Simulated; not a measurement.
# V_Mg (−1) in a 56-atom cell of MgSc2S4 (Fd-3m)

Aim: the structure, spin and electronic states of V_Mg in MgSc2S4 (Fd-3m) with charge −1. The model is a cell of 56 host atoms with 1 Mg taken out.

Program: an electronic-structure code. Level of theory: plane-wave PAW DFT, PBEsol and LDA; relaxation and single points of a defect supercell at fixed charge in a uniform background. Results are calculated unless marked as measured.

**1. Set-up**

The cell holds 55 atoms: 7 Mg, 16 Sc and 32 S. Its edges and angles: a = 10.581 Å, b = 10.581 Å, c = 10.581 Å, α = 90.0°, β = 90.0°, γ = 90.0°. It derives from MgSc2S4 (space group Fd-3m). Nearest the centre at fractional (0.250, 0.750, 0.750): S25 at 2.44 Å, S41 at 2.44 Å, S37 at 2.44 Å, S53 at 2.44 Å, Sc20 at 4.39 Å, Sc11 at 4.39 Å, Sc17 at 4.39 Å, Sc12 at 4.39 Å. The cell carries charge −1.

Screening for the image-charge correction: ε∞ = 6.61, ε0 = 15.67, from a response run on this crystal (DFPT, PBEsol) at that run's own cell.

The cell's shortest repeat is 10.6 Å.

The total moment is held at 1 μB.

**2. Geometry, PBEsol**

Random displacements of about 0.05 Å break the site symmetry at the start, so that the relaxation can reach a distorted minimum if there is one. Forces are taken at one point at (¼, ¼, ¼). The cell holds 1 electron more than the neutral one, with a uniform background that keeps it neutral on the whole. The electron count is odd, so at least one spin is unpaired; this run locks the moment at 1 μB.

File qm1_M1.relax/input.yaml:

```yaml
crystal:
  lattice:
    - [10.58071308, 0.0, 0.0]
    - [0.0, 10.58071308, 0.0]
    - [0.0, 0.0, 10.58071308]
  atoms:
    - { symbol: Mg, position: [0.0, 0.0, 0.0] }
    - { symbol: Mg, position: [0.0, 0.5, 0.5] }
    - { symbol: Mg, position: [0.5, 0.0, 0.5] }
    - { symbol: Mg, position: [0.5, 0.5, 0.0] }
    - { symbol: Mg, position: [0.25, 0.25, 0.25] }
    - { symbol: Mg, position: [0.75, 0.25, 0.75] }
    - { symbol: Mg, position: [0.75, 0.75, 0.25] }
    - { symbol: Sc, position: [0.125, 0.125, 0.625] }
    - { symbol: Sc, position: [0.125, 0.625, 0.125] }
    - { symbol: Sc, position: [0.625, 0.125, 0.125] }
    - { symbol: Sc, position: [0.625, 0.625, 0.625] }
    - { symbol: Sc, position: [0.375, 0.375, 0.625] }
    - { symbol: Sc, position: [0.375, 0.875, 0.125] }
    - { symbol: Sc, position: [0.875, 0.375, 0.125] }
    - { symbol: Sc, position: [0.875, 0.875, 0.625] }
    - { symbol: Sc, position: [0.375, 0.125, 0.875] }
    - { symbol: Sc, position: [0.375, 0.625, 0.375] }
    - { symbol: Sc, position: [0.875, 0.125, 0.375] }
    - { symbol: Sc, position: [0.875, 0.625, 0.875] }
    - { symbol: Sc, position: [0.125, 0.375, 0.875] }
    - { symbol: Sc, position: [0.125, 0.875, 0.375] }
    - { symbol: Sc, position: [0.625, 0.375, 0.375] }
    - { symbol: Sc, position: [0.625, 0.875, 0.875] }
    - { symbol: S, position: [0.38308278, 0.11691722, 0.11691722] }
    - { symbol: S, position: [0.38308278, 0.61691722, 0.61691722] }
    - { symbol: S, position: [0.88308278, 0.11691722, 0.61691722] }
    - { symbol: S, position: [0.88308278, 0.61691722, 0.11691722] }
    - { symbol: S, position: [0.36691722, 0.36691722, 0.86691722] }
    - { symbol: S, position: [0.36691722, 0.86691722, 0.36691722] }
    - { symbol: S, position: [0.86691722, 0.36691722, 0.36691722] }
    - { symbol: S, position: [0.86691722, 0.86691722, 0.86691722] }
    - { symbol: S, position: [0.36691722, 0.13308278, 0.63308278] }
    - { symbol: S, position: [0.36691722, 0.63308278, 0.13308278] }
    - { symbol: S, position: [0.86691722, 0.13308278, 0.13308278] }
    - { symbol: S, position: [0.86691722, 0.63308278, 0.63308278] }
    - { symbol: S, position: [0.11691722, 0.11691722, 0.38308278] }
    - { symbol: S, position: [0.11691722, 0.61691722, 0.88308278] }
    - { symbol: S, position: [0.61691722, 0.11691722, 0.88308278] }
    - { symbol: S, position: [0.61691722, 0.61691722, 0.38308278] }
    - { symbol: S, position: [0.38308278, 0.38308278, 0.38308278] }
    - { symbol: S, position: [0.38308278, 0.88308278, 0.88308278] }
    - { symbol: S, position: [0.88308278, 0.38308278, 0.88308278] }
    - { symbol: S, position: [0.88308278, 0.88308278, 0.38308278] }
    - { symbol: S, position: [0.13308278, 0.36691722, 0.63308278] }
    - { symbol: S, position: [0.13308278, 0.86691722, 0.13308278] }
    - { symbol: S, position: [0.63308278, 0.36691722, 0.13308278] }
    - { symbol: S, position: [0.63308278, 0.86691722, 0.63308278] }
    - { symbol: S, position: [0.13308278, 0.13308278, 0.86691722] }
    - { symbol: S, position: [0.13308278, 0.63308278, 0.36691722] }
    - { symbol: S, position: [0.63308278, 0.13308278, 0.36691722] }
    - { symbol: S, position: [0.63308278, 0.63308278, 0.86691722] }
    - { symbol: S, position: [0.11691722, 0.38308278, 0.11691722] }
    - { symbol: S, position: [0.11691722, 0.88308278, 0.61691722] }
    - { symbol: S, position: [0.61691722, 0.38308278, 0.61691722] }
    - { symbol: S, position: [0.61691722, 0.88308278, 0.11691722] }
  host:
    repeats: [1, 1, 1]
    atoms:
      - { symbol: Mg, position: [0.0, 0.0, 0.0] }
      - { symbol: Mg, position: [0.0, 0.5, 0.5] }
      # ... 54 more atoms of the perfect host
total_charge: -1
basis:
  ecutwfc: 420
  xc_grid: 2
hamiltonian:
  xc: pbesol
kpoints:
  mp_grid: { grid: [1, 1, 1], shift: [0.25, 0.25, 0.25] }
magnetization:
  spin_polarized: true
  initial_magnetization: 1
  spin_locking: { lock_magnetization: hard }
scf:
  occupations: { method: fixed }
  max_iter: 80
output:
  forces: true
  charged_corrections:
    epsilon: 6.61
    static_epsilon: 15.67
    defect_position: [0.25, 0.75, 0.75]
relax:
  f_tol: 0.02
  max_steps: 80
  random_displacement: { amplitude: 0.05, seed: 8256 }
checkpoint:
  write: "../qm1_M1.relax.run"
  compress: false
  write_wavefunctions: true
  write_every: 100000
```

Launch:

```sh
$ dft run input.yaml --threads 4 --pin off --max-ram 14131MiB --backend cpu --events-out ev --progress --plain --runs-dir out
```

Numbers of over 12 decimals in the logs are rounded to 6 here.

What it wrote:

```text
[... repeated set-up lines and file paths are left out, and long positions are rounded to six places ...]
Engine: dft, aarch64-unknown-linux-gnu
Pseudopotentials: kind: paw
Pseudopotential: Mg, paw, valence charge 10, recommended cutoff 420 eV (normal), Mg.paw
Pseudopotential: Sc, paw, valence charge 11, recommended cutoff 420 eV (normal), Sc.paw
Pseudopotential: S, paw, valence charge 6, recommended cutoff 420 eV (normal), S.paw
Functional definition: PBEsol
  exchange = pbesol_x
  correlation = pbesol_c
Crystal: 55 atoms, lattice volume = 1184.527 Å³
Basis set: ecut = 420 eV, 23031 PW (Γ), exchange–correlation on 144×144×144 points (8 copies of the dense FFT grid, shifted against one another)
Bands: 275, of which v1, the nominal top of the filled ones, is band 220 counted from 1 (219 counted from 0)
Symmetry: 1 space group operations
k-points: 1
Non-local potential: Mg, projectors of the file, l = 0: 3, l = 1: 2, l = 2: 1
Non-local potential: Sc, projectors of the file, l = 0: 3, l = 1: 2, l = 2: 3, l = 3: 1
Non-local potential: S, projectors of the file, l = 0: 2, l = 1: 2, l = 2: 2
PAW form: soft (Blöchl's): semilocal exchange-correlation on the pseudo side does not see the compensation charge
PAW frozen core: Mg, regenerated for the run's functional, and the local potential with it (the file was generated under x = pbe(κ = 0.804, μ = 0.219515), c = pbe(β = 0.066725))
PAW frozen core: Sc, regenerated for the run's functional, and the local potential with it (the file was generated under x = pbe(κ = 0.804, μ = 0.219515), c = pbe(β = 0.066725))
PAW frozen core: S, regenerated for the run's functional, and the local potential with it (the file was generated under x = pbe(κ = 0.804, μ = 0.219515), c = pbe(β = 0.066725))
PAW one-centre angular grid: Mg, 110 points (default); XC on 64 Gauss nodes
PAW one-centre angular grid: Sc, 590 points (default); XC on 64 Gauss nodes
PAW one-centre angular grid: S, 110 points (default); XC on 64 Gauss nodes
Initial density: superposition of atomic densities (chi_scale 0.1, normalization cell, long waves kept (reshape's long-wave potential 0.16 eV rms))
Starting moments: Σ|m| = 1 μB on 55 of 55 sites
Initial wavefunctions: pseudopotential atomic-orbital guess
Functional: x = pbesol(κ = 0.804, μ = 0.123457), c = pbesol(β = 0.046)
SCF iter   1: F=—  HF=-75581.173990 eV  |F-HF|=—  |Δ(HF+E_count)|=         —  Δρ=1.88e-2 (↑1.80e-2 ↓1.88e-2)  dr2=3.89e1  dr2_m=2.05e-2  M=1.000 μB ∫|m|=1.010 μB  β_m=0.30  ethr=3.10e-3  ⟨swp⟩=3.0  Hψ=1634  notcnv=0  defer=98
preconditioner: auto → Resta (q_TF=auto, 2.312 Å⁻¹)  ε∞=6.9  [insulator: Δε(μ)=0.012 eV  Ē_g=7.067 eV  n_scr=250 (ndim 8)  ℏωp=17.2 eV  f_vac=0.004  ε∞_Penn≈6.9]
spin=Collinear: Resta preconditioning applied to the charge; magnetization (m = ρ↑ − ρ↓) channel mixes plain (no charge-response kernel on spin).
SCF iter   2: F=—  HF=-75576.380908 eV  |F-HF|=—  |Δ(HF+E_count)|=    4.79e0  Δρ=1.23e-2 (↑1.20e-2 ↓1.23e-2)  dr2=1.55e1  dr2_m=1.15e-2  M=1.000 μB ∫|m|=1.019 μB  β_m=0.53  ethr=3.10e-3  ⟨swp⟩=2.0  Hψ=647  notcnv=0  defer=101
SCF iter   3: F=—  HF=-75573.526294 eV  |F-HF|=—  |Δ(HF+E_count)|=    2.85e0  Δρ=5.03e-3 (↑3.93e-3 ↓5.03e-3)  dr2=1.58e0  dr2_m=2.26e-2  M=1.000 μB ∫|m|=1.062 μB  β_m=0.58  ethr=3.10e-3  ⟨swp⟩=3.0  Hψ=654  notcnv=0  defer=104
SCF iter   4: F=—  HF=-75573.409539 eV  |F-HF|=—  |Δ(HF+E_count)|=   1.17e-1  Δρ=2.17e-3 (↑1.67e-3 ↓2.17e-3)  dr2=2.61e-1  dr2_m=4.25e-3  M=1.000 μB ∫|m|=1.085 μB  β_m=0.63  ethr=3.59e-4  ⟨swp⟩=3.0  Hψ=652  notcnv=0  defer=106
SCF iter   5: F=—  HF=-75573.419598 eV  |F-HF|=—  |Δ(HF+E_count)|=   1.01e-2  Δρ=9.46e-4 (↑7.87e-4 ↓9.46e-4)  dr2=5.11e-2  dr2_m=7.49e-4  M=1.000 μB ∫|m|=1.095 μB  β_m=0.75  ethr=5.94e-5  ⟨swp⟩=2.5  Hψ=650  notcnv=0  defer=107
SCF iter   6: F=—  HF=-75573.442653 eV  |F-HF|=—  |Δ(HF+E_count)|=   2.31e-2  Δρ=4.71e-4 (↑2.94e-4 ↓4.71e-4)  dr2=1.06e-2  dr2_m=3.06e-4  M=1.000 μB ∫|m|=1.104 μB  β_m=0.77  ethr=1.16e-5  ⟨swp⟩=3.0  Hψ=653  notcnv=0  defer=107
SCF iter   7: F=—  HF=-75573.447112 eV  |F-HF|=—  |Δ(HF+E_count)|=   4.46e-3  Δρ=2.12e-4 (↑1.44e-4 ↓2.12e-4)  dr2=2.06e-3  dr2_m=5.69e-5  M=1.000 μB ∫|m|=1.105 μB  β_m=0.86  ethr=2.41e-6  ⟨swp⟩=2.0  Hψ=652  notcnv=0  defer=107
SCF iter   8: F=—  HF=-75573.449875 eV  |F-HF|=—  |Δ(HF+E_count)|=   2.76e-3  Δρ=7.05e-5 (↑5.99e-5 ↓7.05e-5)  dr2=3.35e-4  dr2_m=2.94e-6  M=1.000 μB ∫|m|=1.104 μB  β_m=0.85  ethr=4.70e-7  ⟨swp⟩=2.0  Hψ=787  notcnv=0  defer=104
SCF iter   9: F=—  HF=-75573.450115 eV  |F-HF|=—  |Δ(HF+E_count)|=   2.40e-4  Δρ=2.46e-5 (↑2.03e-5 ↓2.46e-5)  dr2=3.81e-5  dr2_m=5.43e-7  M=1.000 μB ∫|m|=1.104 μB  β_m=0.86  ethr=7.64e-8  ⟨swp⟩=2.0  Hψ=648  notcnv=0  defer=104
SCF iter  10: F=—  HF=-75573.450143 eV  |F-HF|=—  |Δ(HF+E_count)|=   2.73e-5  Δρ=9.48e-6 (↑6.84e-6 ↓9.48e-6)  dr2=5.11e-6  dr2_m=9.89e-8  M=1.000 μB ∫|m|=1.104 μB  β_m=0.87  ethr=2.28e-9  ⟨swp⟩=4.0  Hψ=1547  notcnv=0
SCF iter  11: F=-75573.450145 eV  HF=-75573.450146 eV  |F-HF|=5.37e-8  |Δ(HF+E_count)|=   2.92e-6  Δρ=4.57e-6 (↑3.44e-6 ↓4.57e-6)  dr2=1.32e-6  dr2_m=2.61e-8  M=1.000 μB ∫|m|=1.104 μB  ethr=1.16e-9  ⟨swp⟩=3.0  Hψ=1196  notcnv=0
SCF 1 converged in 11 iterations: F = -75573.450145 eV  dr2 = 1.32e-6
  greatest PAW one-centre occupation: 1.000 electrons in one spin orbital (limit 2), on the Mg atom at site 4 (counted from 0), in its partial waves of l = 0
relax step   1: F+E_penalty+E_count = -75573.45014547 eV  Δ(F+E_penalty+E_count) = +0.000e0 eV  max|allowed force component| = 1.000e0 eV/Å  Δτ_max = 0.0000 Å  (11 SCF iters, dr2 threshold 1.00e-5 eV, accepted)
[... the SCF cycles and remarks between the steps are left out from here to the last step ...]
relax step   2: F+E_penalty+E_count = -75574.00362272 eV  Δ(F+E_penalty+E_count) = -5.535e-1 eV  max|allowed force component| = 3.082e-1 eV/Å  Δτ_max = 0.1291 Å  (7 SCF iters, dr2 threshold 6.25e-5 eV, accepted)
relax step   3: F+E_penalty+E_count = -75574.13221367 eV  Δ(F+E_penalty+E_count) = -1.286e-1 eV  max|allowed force component| = 7.687e-2 eV/Å  Δτ_max = 0.0719 Å  (8 SCF iters, dr2 threshold 5.94e-6 eV, accepted)
relax step   4: F+E_penalty+E_count = -75574.13529019 eV  Δ(F+E_penalty+E_count) = -3.077e-3 eV  max|allowed force component| = 2.632e-2 eV/Å  Δτ_max = 0.0166 Å  (9 SCF iters, accepted)
relax step   5: F+E_penalty+E_count = -75574.13553373 eV  Δ(F+E_penalty+E_count) = -2.435e-4 eV  max|allowed force component| = 2.145e-2 eV/Å  Δτ_max = 0.0085 Å  (8 SCF iters, accepted)
SCF iter   1: F=—  HF=-75574.135165 eV  |F-HF|=—  |Δ(HF+E_count)|=         —  Δρ=8.55e-5 (↑7.24e-5 ↓8.55e-5)  dr2=3.46e-4  dr2_m=4.66e-6  M=1.000 μB ∫|m|=1.113 μB  β_m=0.30  ethr=7.63e-7  ⟨swp⟩=4.0  Hψ=1013  notcnv=0  defer=107
SCF iter   2: F=—  HF=-75574.135140 eV  |F-HF|=—  |Δ(HF+E_count)|=   2.48e-5  Δρ=5.67e-5 (↑5.10e-5 ↓5.67e-5)  dr2=1.38e-4  dr2_m=1.64e-6  M=1.000 μB ∫|m|=1.113 μB  β_m=0.56  ethr=7.87e-8  ⟨swp⟩=1.0  Hψ=588  notcnv=0  defer=98
SCF iter   3: F=—  HF=-75574.135124 eV  |F-HF|=—  |Δ(HF+E_count)|=   1.62e-5  Δρ=1.34e-5 (↑1.22e-5 ↓1.34e-5)  dr2=6.88e-6  dr2_m=1.10e-7  M=1.000 μB ∫|m|=1.113 μB  β_m=0.63  ethr=3.14e-8  ⟨swp⟩=2.0  Hψ=651  notcnv=0  defer=98
SCF iter   4: F=—  HF=-75574.136022 eV  |F-HF|=—  |Δ(HF+E_count)|=   8.98e-4  Δρ=4.05e-6 (↑3.28e-6 ↓4.05e-6)  dr2=7.37e-7  dr2_m=2.14e-8  M=1.000 μB ∫|m|=1.113 μB  β_m=0.75  ethr=1.57e-9  ⟨swp⟩=2.0  Hψ=646  notcnv=0  defer=98
SCF iter   5: F=—  HF=-75574.136022 eV  |F-HF|=—  |Δ(HF+E_count)|=   7.95e-8  Δρ=1.97e-6 (↑1.12e-6 ↓1.97e-6)  dr2=1.55e-7  dr2_m=5.61e-9  M=1.000 μB ∫|m|=1.113 μB  β_m=0.74  ethr=2.28e-11  ⟨swp⟩=4.0  Hψ=1535  notcnv=0
iter 6 did not close the SCF: its close was put off for a magnetic moment that had not settled (scf_convergence_deferred on its scf_iter line)
SCF iter   6: F=-75574.136022 eV  HF=-75574.136022 eV  |F-HF|=7.07e-9  |Δ(HF+E_count)|=   7.92e-9  Δρ=1.07e-6 (↑4.77e-7 ↓1.07e-6)  dr2=3.77e-8  dr2_m=2.45e-9  M=1.000 μB ∫|m|=1.113 μB  β_m=0.78  ethr=2.28e-11  ⟨swp⟩=3.0  Hψ=1250  notcnv=0
SCF iter   7: F=-75574.136022 eV  HF=-75574.136022 eV  |F-HF|=2.33e-10  |Δ(HF+E_count)|=   5.47e-9  Δρ=2.69e-7 (↑2.10e-7 ↓2.69e-7)  dr2=4.72e-9  dr2_m=5.82e-11  M=1.000 μB ∫|m|=1.113 μB  ethr=8.58e-12  ⟨swp⟩=1.0  Hψ=1208  notcnv=0
SCF 6 converged in 7 iterations: F = -75574.136022 eV  dr2 = 4.72e-9
relax step   6: F+E_penalty+E_count = -75574.13602171 eV  Δ(F+E_penalty+E_count) = -4.880e-4 eV  max|allowed force component| = 2.180e-3 eV/Å  Δτ_max = 0.0039 Å  (7 SCF iters, accepted)
NSCF: frozen V_eff on 1 k-points
the band table was solved once a step of the walk had ended and its energy, with any forces and stress, was formed, with the checks that follow a solve (2404 applications of the Hamiltonian). They found nothing against the state; [...]
SCF converged after 7 iterations
Stability checked in part: among states of this total moment the steps that led to this state did not find it unstable. No probe was made; neither looks for a lower state of another moment (fixed_total_moment; see scf.lower_state_search)
Magnetization: 1.0000 μB (220.0000 up, 219.0000 down)
Absolute magnetization: 1.1151 μB (∫|ρ↑−ρ↓|, with the PAW one-centre terms)
Spin contamination: 0.0005 ħ² per cell (⟨S²⟩ above its minimum at these occupations)
Per-site moments (μB) at R_I (Å): [(0.000553782, 1.001771), (0.000481881, 1.001360), (0.000885373, 1.003422), [... 52 left out ...]
Free energy (F): -75574.136022 eV
Harris-Foulkes:  -75574.136022 eV  (|F-HF|=2.33e-10)
Internal energy: -75574.136022 eV  (E = F + TS)
E sigma→0 (E₀):  -75574.136022 eV
Fermi energy:    5.649345 (↑ 5.633655, ↓ 5.649345) eV
--- Per-component energies (eV) ---
  E_band       = -5557.120920
  E_kinetic    = 8172.233381
  E_local      = -32677.807453  (includes V_loc(G=0)·N_el)
  E_nonlocal   = 2882.839669
  E_hartree    = 11706.572495
  E_xc         = -4973.800221
  E_vxc        = -5170.141514  (∫ρ·V_xc dr)
  E_paw        = -35560.640496  (= ΣΔE_a)
  E_vpaw       = -2177.389122  (= ΣTr[D̂ρ^β])
  E_aug_tail   = 0.000196  (compensation charges beyond the density's cutoff)
  E_ewald      = -25127.992408
  E_core_change = 4.458814  (= ΣΔE_core)
  E_smearing   = -0.000000  (= −TS)
  E_closure    = -0.000000  (closes the sum)
  E_deformation_potential = -13.295439  (in the stress; not in F)
  Σ components = -75574.136022   (vs F -75574.136022, Δ=0.00e0)
--- Forces (eV/Å), atoms counted from 1 ---
  atom   1  Mg     0.00086499    -0.00060552    -0.00217988
  atom   2  Mg     0.00025286     0.00109546    -0.00041773
  [... 5 atoms left out ...]
  atom   8  Sc     0.00068634     0.00117931     0.00034754
  [... 3 atoms left out ...]
  atom  12  Sc    -0.00030469    -0.00052747     0.00024062
  atom  13  Sc     0.00044851     0.00082209    -0.00099602
  [... 1 atom left out ...]
  atom  15  Sc    -0.00150832    -0.00021735     0.00039924
  [... 3 atoms left out ...]
  atom  19  Sc    -0.00061044    -0.00060676     0.00071406
  atom  20  Sc     0.00063854    -0.00021194     0.00037814
  [... 4 atoms left out ...]
  atom  25  S     -0.00031438     0.00025264     0.00017956
  [... 11 atoms left out ...]
  atom  37  S     -0.00055565     0.00061960    -0.00006358
  [... 3 atoms left out ...]
  atom  41  S     -0.00052356     0.00009617    -0.00030990
  [... 11 atoms left out ...]
  atom  53  S      0.00069041    -0.00040744    -0.00034206
  [... 2 atoms left out ...]
  max |Σ_I F_I| component: 1.98e-5 eV/Å
--- Charged-cell corrections in eV (Makov–Payne, q = -1.000 e, ε = 15.670) ---
  F (periodic)     = -75574.136022  (uncorrected; the corrections below are reported, never added to it)
  E_corr1          = +0.123209  (monopole, q²α_M/2εL)
  F Makov-Payne    = -75574.012813  (F + E_corr1; no measured alignment; for a localised charge, not one spread in a band: unchecked)
  no potential alignment in this run, which stands beside a crystal: run the host's input off dft write-host-input, and read the two finished runs by dft place-levels (neither reads a slab, a wire or a sheet, whose cell leaves a vacuum)
--- Band table (eV) ---
  k-point 0 ↑: bands = ["-68.7349", "-68.7243", "-68.7239", "-68.7195", [... 267 left out ...] "9.8254", "9.8302", "9.8786", "9.9437"]
  k-point 0 ↓: bands = ["-68.7348", "-68.7242", "-68.7237", "-68.7194", [... 267 left out ...] "9.8300", "9.8334", "9.8820", "9.9472"]
--- Relaxed structure (6 steps of the walk, 6 accepted, 0 SCFs on fresh bases) ---
  F+E_penalty+E_count = -75574.13602171 eV   max|allowed force component| = 2.180e-3 eV/Å
  atoms:
    - { symbol: Mg, position: [0.002354, -0.002701, -0.003033] }
    - { symbol: Mg, position: [0.002656, 0.502280, 0.501812] }
    [... 5 atoms left out ...]
    - { symbol: Sc, position: [0.125666, 0.119498, 0.625153] }
    [... 3 atoms left out ...]
    - { symbol: Sc, position: [0.374525, 0.380572, 0.624938] }
    - { symbol: Sc, position: [0.374519, 0.873796, 0.117569] }
    [... 1 atom left out ...]
    - { symbol: Sc, position: [0.880439, 0.874134, 0.624829] }
    [... 3 atoms left out ...]
    - { symbol: Sc, position: [0.882129, 0.625658, 0.873750] }
    - { symbol: Sc, position: [0.125941, 0.381637, 0.873790] }
    [... 4 atoms left out ...]
    - { symbol: S, position: [0.383593, 0.616303, 0.616088] }
    [... 11 atoms left out ...]
    - { symbol: S, position: [0.117727, 0.617210, 0.882033] }
    [... 3 atoms left out ...]
    - { symbol: S, position: [0.382662, 0.882070, 0.882150] }
    [... 11 atoms left out ...]
    - { symbol: S, position: [0.116257, 0.883573, 0.615604] }
    [... 2 atoms left out ...]
```

The job ended after 3.1 min (4 threads of Arm Neoverse V2, shared host; peak memory 3.4 GiB).

The steps of the relaxation:

```csv
step,energy less that of the first step (eV),largest force component (eV/Å)
1,0.0000,1.0001
2,-0.5535,0.3082
3,-0.6821,0.0769
4,-0.6851,0.0263
5,-0.6854,0.0215
6,-0.6859,0.0022
```

The atoms that moved most (Å, from the sites as typed, ahead of the random displacement, the mean shift of all atoms taken out):

| atom | dx | dy | dz | length |
| --- | --- | --- | --- | --- |
| Sc16 | -0.009 | -0.076 | -0.003 | 0.077 |
| Sc19 | 0.075 | 0.011 | -0.006 | 0.076 |
| Sc23 | -0.074 | -0.011 | -0.002 | 0.075 |
| Sc20 | 0.009 | 0.074 | -0.005 | 0.075 |
| Sc13 | -0.006 | -0.009 | -0.071 | 0.072 |
| Sc9 | 0.007 | 0.005 | -0.067 | 0.067 |
| Sc17 | -0.005 | 0.009 | 0.063 | 0.064 |
| Sc12 | -0.006 | 0.063 | 0.007 | 0.063 |

The largest force component ends at 0.0022 eV/Å, within the tolerance of 0.02 eV/Å. The energy fell by 0.69 eV, counted from the randomly displaced start.

The atoms nearest to the centre after the run:

```csv
atom,distance (Å)
S41,2.424
S37,2.426
S25,2.451
S53,2.454
Sc16,4.308
Sc13,4.310
Sc19,4.312
Sc23,4.313
Sc20,4.316
Sc9,4.317
Sc8,4.331
Sc12,4.332
Sc15,4.332
Sc17,4.333
Sc11,4.333
Sc21,4.336
```

(Continued in part 2 of 2.)

[Logs are printed without paths, hosts, clocks, repeated set-up lines and the standing remarks that a program may print on its own settings, such as how far it seeks lower states.]

[Hosts, paths, dates, database ids (printed as entryN), source tags and the programs' standing remarks are cut or masked in the printed files.]

[A defect's name tells the site on which it was built; relaxed atoms can leave that site.]

[For some hosts the program warned that the k-mesh of the response run may be too coarse for force constants and the static dielectric constant; such warnings are not shown here.]
